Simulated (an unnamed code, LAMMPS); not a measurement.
# A ladder of settings on glassy 63ZnO-37GeO2 (mol %) (102 atoms)

Aim: see how far forces, energy, pressure and gap of glassy 63ZnO-37GeO2 (mol %) (102 atoms) move when the settings change, and what each change costs. A setting counts as converged where the r.m.s. difference of forces stays under 1 % of the r.m.s. force.

Calculated with the unnamed code; Kohn-Sham DFT, PBE, PAW (set soft_2), plane waves.

Most raw output is cut from this account.

### 1. Set-up

The cell holds 102 atoms: 27 Zn, 16 Ge and 59 O. Cell: a = 11.178 Å, b = 11.178 Å, c = 11.178 Å, α = 90.0°, β = 90.0°, γ = 90.0°. 102 atoms (27 Zn, 16 Ge, 59 O) placed at random at 4.43 g/cm³, melted at 4000 K for 10 ps at fixed volume with the Morse and Coulomb pair potential with partial charges (Pedone, Malavasi, Menziani, Cormack and Segre, J. Phys. Chem. B 110, 11780 (2006)). Quenched from 4000 K to 300 K at 50 K/ps and fixed volume, held 10 ps at zero pressure, then minimised at fixed cell.

What the set-up can't give: The quench rate of 50 K/ps is many orders above laboratory rates, so the cell is likely richer in defects and strain than a real sample. The starting topology of bonds comes from the classical model, and needn't be the one that DFT or experiment would give. Sampling is at Γ alone, for a cell whose shortest periodic width is 11 Å.

### 2. Making the structure

A classical potential makes the cell.

This step: classical MD, Morse and Coulomb pair potential with partial charges (Pedone, Malavasi, Menziani, Cormack and Segre, J. Phys. Chem. B 110, 11780 (2006)) (LAMMPS 22 Jul 2025 - Update 4).

in.lmp reads:

```
# melt-quench of Zn27Ge16O59
units metal
atom_style charge
boundary p p p
region box block 0 11.3240 0 11.3240 0 11.3240
create_box 3 box
mass 1 65.3800   # Zn
mass 2 72.6300   # Ge
mass 3 15.9990   # O
create_atoms 1 random 27 440723 NULL overlap 1.5 maxtry 2000
create_atoms 2 random 16 440730 NULL overlap 1.5 maxtry 2000
create_atoms 3 random 59 440737 NULL overlap 1.5 maxtry 2000
pair_style hybrid/overlay pedone 5.5 coul/long 8.0
pair_coeff * * coul/long
pair_coeff 1 3 pedone 0.001221 3.150679 2.851850 1   # Zn-O
pair_coeff 2 3 pedone 0.158118 2.294230 2.261313 5   # Ge-O
pair_coeff 3 3 pedone 0.042395 1.379316 3.618701 22   # O-O
set type 1 charge 1.2
set type 2 charge 2.4
set type 3 charge -1.2
kspace_style pppm 1.0e-4
neigh_modify delay 0 every 1 check yes
thermo_style custom step time temp pe press density
thermo_modify norm yes
timestep 0.002
thermo 100
min_style cg
minimize 1e-4 1e-4 200 2000
reset_timestep 0
velocity all create 4000 440724 mom yes dist gaussian
fix lim all nve/limit 0.05
fix lan all langevin 4000 4000 0.2 440725 zero yes
thermo 500
run 1000 post no
# [... 10 lines left out ...]
thermo 1666
fix md all npt temp 300 300 0.2 iso 0 0 2
run 5000 post no
unfix md
thermo 100
min_style cg
minimize 0 1e-3 2000 20000
write_dump all custom glass.dump id type xs ys zs modify sort id
```

Run with:

```console
$ lmp -in in.lmp -log none -nocite
```

### 3. Plane-wave single point

This run is the reference for what follows, at a cutoff of 420 eV.

input.yaml reads:

```yaml
crystal:
  lattice:
    - [11.17787, 0.0, 0.0]
    - [0.0, 11.17787, 0.0]
    - [0.0, 0.0, 11.17787]
  atoms:
    - { symbol: Zn, position: [0.41333, 0.29616, 0.2425] }
    - { symbol: Zn, position: [0.5357, 0.80023, 0.32437] }
    - { symbol: Zn, position: [0.77553, 0.52104, 0.07204] }
    - { symbol: Zn, position: [0.75978, 0.06455, 0.47162] }
    - { symbol: Zn, position: [0.39697, 0.1847, 0.50067] }
    - { symbol: Zn, position: [0.48569, 0.31203, 0.97836] }
    - { symbol: Zn, position: [0.79711, 0.82037, 0.63665] }
    - { symbol: Zn, position: [0.25826, 0.4936, 0.24371] }
    - { symbol: Zn, position: [0.23009, 0.87837, 0.23639] }
    - { symbol: Zn, position: [0.98238, 0.44276, 0.36348] }
    - { symbol: Zn, position: [0.06592, 0.03013, 0.09418] }
    - { symbol: Zn, position: [0.27, 0.37587, 0.45242] }
    - { symbol: Zn, position: [0.90288, 0.59671, 0.57261] }
    - { symbol: Zn, position: [0.65432, 0.29807, 0.39832] }
    - { symbol: Zn, position: [0.81511, 0.65103, 0.80313] }
    - { symbol: Zn, position: [0.01229, 0.23148, 0.95796] }
    - { symbol: Zn, position: [0.30621, 0.3277, 0.72845] }
    - { symbol: Zn, position: [0.57254, 0.71088, 0.56353] }
    - { symbol: Zn, position: [0.08914, 0.83669, 0.6255] }
    - { symbol: Zn, position: [0.58127, 0.12711, 0.22612] }
    - { symbol: Zn, position: [0.04195, 0.66616, 0.32333] }
    - { symbol: Zn, position: [0.71217, 0.57422, 0.3726] }
    - { symbol: Zn, position: [0.00866, 0.49122, 0.08182] }
    - { symbol: Zn, position: [0.13783, 0.19054, 0.32033] }
    - { symbol: Zn, position: [0.31568, 0.62416, 0.72612] }
    - { symbol: Zn, position: [0.0388, 0.93488, 0.37584] }
    - { symbol: Zn, position: [0.8417, 0.79936, 0.39392] }
    - { symbol: Ge, position: [0.71441, 0.38792, 0.82668] }
    - { symbol: Ge, position: [0.62056, 0.89814, 0.09727] }
    - { symbol: Ge, position: [0.08055, 0.51471, 0.82482] }
    - { symbol: Ge, position: [0.27195, 0.11713, 0.8692] }
    - { symbol: Ge, position: [0.71587, 0.11483, 0.91529] }
    - { symbol: Ge, position: [0.51667, 0.55429, 0.15626] }
    - { symbol: Ge, position: [0.52576, 0.44902, 0.60101] }
    - { symbol: Ge, position: [0.93692, 0.93423, 0.86349] }
    - { symbol: Ge, position: [0.88572, 0.29096, 0.59969] }
    - { symbol: Ge, position: [0.43125, 0.85347, 0.86423] }
    - { symbol: Ge, position: [0.90007, 0.78523, 0.10788] }
    - { symbol: Ge, position: [0.87318, 0.24859, 0.20435] }
    - { symbol: Ge, position: [0.57059, 0.99384, 0.67662] }
    - { symbol: Ge, position: [0.13323, 0.11683, 0.59747] }
    - { symbol: Ge, position: [0.28101, 0.69753, 0.4689] }
    - { symbol: Ge, position: [0.25168, 0.68543, 0.00163] }
    - { symbol: O, position: [0.24718, 0.31993, 0.28489] }
    - { symbol: O, position: [0.13658, 0.02472, 0.25484] }
    - { symbol: O, position: [0.96436, 0.89285, 0.01226] }
    - { symbol: O, position: [0.25638, 0.54892, 0.435] }
    - { symbol: O, position: [0.91212, 0.64048, 0.06339] }
    - { symbol: O, position: [0.5312, 0.86027, 0.97838] }
    - { symbol: O, position: [0.3477, 0.98375, 0.86795] }
    - { symbol: O, position: [0.15037, 0.12033, 0.96276] }
    - { symbol: O, position: [0.13481, 0.62327, 0.92247] }
    - { symbol: O, position: [0.56506, 0.94829, 0.23146] }
    - { symbol: O, position: [0.96194, 0.79918, 0.24686] }
    - { symbol: O, position: [0.34542, 0.72544, 0.87852] }
    - { symbol: O, position: [0.97054, 0.57995, 0.74309] }
    - { symbol: O, position: [0.68068, 0.03415, 0.0391] }
    - { symbol: O, position: [0.75029, 0.8167, 0.11099] }
    - { symbol: O, position: [0.22371, 0.81168, 0.0798] }
    - { symbol: O, position: [0.12185, 0.98251, 0.52851] }
    - { symbol: O, position: [0.59568, 0.39989, 0.72932] }
    - { symbol: O, position: [0.21283, 0.151, 0.72628] }
    - { symbol: O, position: [0.18636, 0.76756, 0.36591] }
    - { symbol: O, position: [0.4209, 0.75494, 0.44865] }
    - { symbol: O, position: [0.76761, 0.23044, 0.52093] }
    - { symbol: O, position: [0.9759, 0.26935, 0.31821] }
    - { symbol: O, position: [0.99609, 0.18474, 0.61482] }
    - { symbol: O, position: [0.87174, 0.97508, 0.38742] }
    - { symbol: O, position: [0.69363, 0.9575, 0.59396] }
    - { symbol: O, position: [0.04113, 0.39997, 0.92124] }
    - { symbol: O, position: [0.69154, 0.26692, 0.92197] }
    - { symbol: O, position: [0.82812, 0.33234, 0.73641] }
    - { symbol: O, position: [0.94126, 0.1573, 0.10242] }
    - { symbol: O, position: [0.75694, 0.5147, 0.89581] }
    - { symbol: O, position: [0.50434, 0.21256, 0.36865] }
    - { symbol: O, position: [0.67441, 0.74238, 0.41414] }
    - { symbol: O, position: [0.36075, 0.24497, 0.8733] }
    - { symbol: O, position: [0.9479, 0.41506, 0.53647] }
    [... 18 atom lines left out ...]
    - { symbol: O, position: [0.86028, 0.07028, 0.87254] }
    - { symbol: O, position: [0.44164, 0.46784, 0.25922] }
    - { symbol: O, position: [0.46574, 0.07246, 0.60572] }
    - { symbol: O, position: [0.94172, 0.77651, 0.5475] }
    - { symbol: O, position: [0.22667, 0.72419, 0.6111] }
    - { symbol: O, position: [0.73093, 0.65728, 0.64716] }
kpoints:
  mp_grid: { grid: [1, 1, 1] }
hamiltonian:
  xc: pbe
scf:
  occupations: { method: fixed }
output:
  forces: true
  stress: true
  populations: true
  dos:
    method: { smearing: { sigma: 0.15 } }
    de: 0.1
    projected: { site_lists: { Ge: [Ge], O: [O], Zn: [Zn] } }
  eigenvalues: true
  write_density: true
  write_potential: true
  volumetric_format: npy
```

Run with:

```console
$ dft run input.yaml --threads 4 --pin off --max-ram 8192MiB --backend cpu --events-out ev --progress --plain --runs-dir out
```

The job ended after 35 s (4 threads of Intel Xeon Platinum 8488C (Sapphire Rapids), shared host; peak memory 2.3 GiB).

Numbers from this run:

- free energy: -191802.5959 eV
- free energy per atom: -1880.4176 eV/atom
- SCF cycles: 10
- pressure: 6.397 GPa
- r.m.s. force component: 0.8335 eV/Å
- longest force: 2.774 eV/Å
- Fermi energy: 5.846 eV
- gap (highest filled to lowest empty level): 0.6579 eV
- spilling of the projection: 0.007159

The r.m.s. force component of 0.83 eV/Å and the pressure of 6.4 GPa set the scale for the differences below.

### 4. Functional LDA

LDA has no gradient correction and tends to overbind.

This step: Kohn-Sham DFT, LDA, PAW (set soft_2), plane waves (unnamed code).

input.yaml, the sections that differ from step 3:

```yaml
hamiltonian:
  xc: lda
output:
  forces: true
  stress: true
  populations: true
  dos:
    method: { smearing: { sigma: 0.08 } }
    de: 0.1
    projected: { site_lists: { Ge: [Ge], O: [O], Zn: [Zn] } }
  eigenvalues: true
# crystal, kpoints, scf: as in step 3
```

Wall time 33 s (4 threads); peak memory 2.2 GiB.

Forces differ from the reference by 165 meV/Å r.m.s., 20 % of their size; the pressure by -9.6 GPa and the gap by -0.10 eV.

### 5. Functional RPBE

This functional strengthens the gradient correction of exchange, which tends to weaken binding against PBE.

This step: Kohn-Sham DFT, RPBE, PAW (set soft_2), plane waves (unnamed code).

input.yaml: that of step 4 with these lines changed.

```diff
@@ -10,3 +10,3 @@
 hamiltonian:
-  xc: lda
+  xc: rpbe
 scf:
@@ -18,3 +18,3 @@
   dos:
-    method: { smearing: { sigma: 0.08 } }
+    method: { smearing: { sigma: 0.15 } }
     de: 0.1
```

Elapsed: 34 s, on 4 threads; peak memory 2.3 GiB; 2.1 min of CPU time.

Forces differ from the reference by 49 meV/Å r.m.s., 5.9 % of their size; the pressure by +3.7 GPa and the gap by +0.098 eV.

### 6. Accuracy high

The program's preset is set to high. The cutoff stays at 420 eV, so this doesn't test the plane-wave basis.

This step: Kohn-Sham DFT, PBE, PAW (set soft_2), plane waves (unnamed code).

input.yaml: that of step 5 with these lines changed.

```diff
@@ -10,3 +10,3 @@
 hamiltonian:
-  xc: rpbe
+  xc: pbe
 scf:
@@ -22 +22,2 @@
   eigenvalues: true
+accuracy: high
```

The job ended after 43 s (4 threads; peak memory 2.5 GiB; 2.7 min of CPU time).

Forces differ from the reference by 0.012 meV/Å r.m.s., 0.0015 % of their size, well within a tolerance of 1 %.

### 7. Functional PBEsol

PBEsol restores the gradient expansion of exchange for slowly varying densities and usually gives shorter bonds in solids than PBE.

This step: Kohn-Sham DFT, PBEsol, PAW (set soft_2), plane waves (unnamed code).

input.yaml, the sections that differ from step 6:

```yaml
hamiltonian:
  xc: pbesol
output:
  forces: true
  stress: true
  populations: intrinsic
  dos:
    method: { smearing: { sigma: 0.1 } }
    de: 0.1
    projected: { site_lists: { Ge: [Ge], O: [O], Zn: [Zn] } }
  eigenvalues: true
# crystal, kpoints, scf: as in step 6
# accuracy: removed
```

Wall time 33 s (4 threads); peak memory 2.3 GiB; 2.1 min of CPU time.

Forces differ from the reference by 76 meV/Å r.m.s., 9.1 % of their size; the pressure by -4.8 GPa and the gap by -0.056 eV.

### 8. Other settings

Changed here: scf.mixing.algorithm = "broyden", scf.mixing.beta = 0.2 and scf.n_extra_bands = 8.

This step: Kohn-Sham DFT, PBE, PAW (set soft_2), plane waves (unnamed code).

input.yaml, the sections that differ from step 7:

```yaml
hamiltonian:
  xc: pbe
scf:
  occupations: { method: fixed }
  mixing: { algorithm: broyden, beta: 0.2 }
  n_extra_bands: 8
output:
  forces: true
  stress: true
  populations: true
  dos:
    method: { smearing: { sigma: 0.1 } }
    de: 0.1
    projected: { site_lists: { Ge: [Ge], O: [O], Zn: [Zn] } }
  eigenvalues: true
# crystal, kpoints: as in step 7
```

Elapsed: 34 s, on 4 threads; peak memory 2.2 GiB; 2.1 min of CPU time.

Forces differ from the reference by 0.013 meV/Å r.m.s., 0.0015 % of their size, well within a tolerance of 1 %.

### 9. Cost against change

Differences are against the plane-wave reference (Kohn-Sham DFT, PBE, PAW (set soft_2), plane waves), whose r.m.s. force component is 0.833 eV/Å. Energies are set beside the reference only for runs with its functional, potentials and electron count. Times are for 4 threads of Intel Xeon Platinum 8488C (Sapphire Rapids), shared host. The reference's time includes grids, which some other runs skip.

```
                                                                              run  Δ force, r.m.s. (meV/Å)  share of r.m.s. force (%)  Δ energy (meV/atom)  Δ pressure (GPa)  Δ gap (eV)  cycles  time  host memory (GiB)
                                                                        reference                        -                          -                    -                 -           -      10  35 s                2.3
                                                                   functional LDA                      165                       19.8                    -             -9.63      -0.102      11  33 s                2.2
                                                                  functional RPBE                     49.3                       5.92                    -              3.73       0.098      11  34 s                2.3
                                                                    accuracy high                    0.012                     0.0015                    0                 0           0      14  43 s                2.5
                                                                functional PBEsol                     76.1                       9.13                    -             -4.85     -0.0561      11  33 s                2.3
scf.mixing.algorithm = "broyden", scf.mixing.beta = 0.2 and scf.n_extra_bands = 8                    0.013                     0.0015                    0                 0           0      14  34 s                2.2
```

[end of part 1 of 2]

[Logs are printed without paths, hosts, clocks, repeated set-up lines and the standing remarks that a program may print on its own settings, such as how far it seeks lower states.]

[Hosts, paths, dates, database ids (printed as entryN), source tags and the programs' standing remarks are cut or masked in the printed files.]
